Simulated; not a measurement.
In doubt: masses and optical values from hybrid runs of this build are listed as unsure, which bears on the screening that GW takes from such a start.

NaNbO3 (Lueshite), computed twice by G0W0.

```yaml
crystal:
  lattice:
    - [2.74283, 1.58357, 4.57671]
    - [-2.74283, 1.58357, 4.57671]
    - [0.00000, -3.16715, 4.57671]
  atoms:
    - { symbol: Na, position: [0.00195, 0.00195, 0.00195] }
    - { symbol: Na, position: [0.50195, 0.50195, 0.50195] }
    - { symbol: Nb, position: [0.73949, 0.73949, 0.73949] }
    - { symbol: Nb, position: [0.23949, 0.23949, 0.23949] }
    - { symbol: O, position: [0.97056, 0.41247, 0.54052] }
    - { symbol: O, position: [0.41247, 0.54052, 0.97056] }
    - { symbol: O, position: [0.54052, 0.97056, 0.41247] }
    - { symbol: O, position: [0.91247, 0.47056, 0.04052] }
    - { symbol: O, position: [0.04052, 0.91247, 0.47056] }
    - { symbol: O, position: [0.47056, 0.04052, 0.91247] }
```

Geometry: measured cell, ions relaxed with LDA. The runs that relaxed it are not among those shown. PAW set soft_2, made with PBE.

The first (start HSE06, 4×4×4 mesh, 654 empty bands, screening to 180 eV; 1 × NVIDIA H100 80GB HBM3 (shared by 6 runs) with 3 threads of AMD EPYC 7R13 (Zen 3), shared host) gave, on its mesh: starting gap 4.15 eV, G0W0 gap 4.71 eV, RPA ε∞ (mean) 3.93, 2.9 min.

The second gave: starting gap 4.91 eV, G0W0 gap 4.95 eV, RPA ε∞ (mean) 3.68, 2.4 min.

Question: What was changed in the input? Choose among start, files, mesh, bands and cutoff, frequency model or another key.

Changed: start from HSE06 to PBE0. A jump of this size in the start, with ε∞ moving the other way, marks another functional. Other changes could give like numbers; this is the one that was made.

Limits: not at the basis limit; no spin-orbit coupling.

[Paths, hosts, dates, memory and timing lines, banners, echoed tables and standing remarks are left out of the program output.]

[Logs are printed without paths, hosts, clocks, repeated set-up lines and the standing remarks that a program may print on its own settings, such as how far it seeks lower states.]

[Runs of the session that timed out or met a known fault of the program may be left out.]

[Cells called generated may have been cut or substituted from an entry of the Crystallography Open Database or the Materials Project.]

[Hosts, paths, dates, database ids (printed as entryN), source tags and the programs' standing remarks are cut or masked in the printed files.]
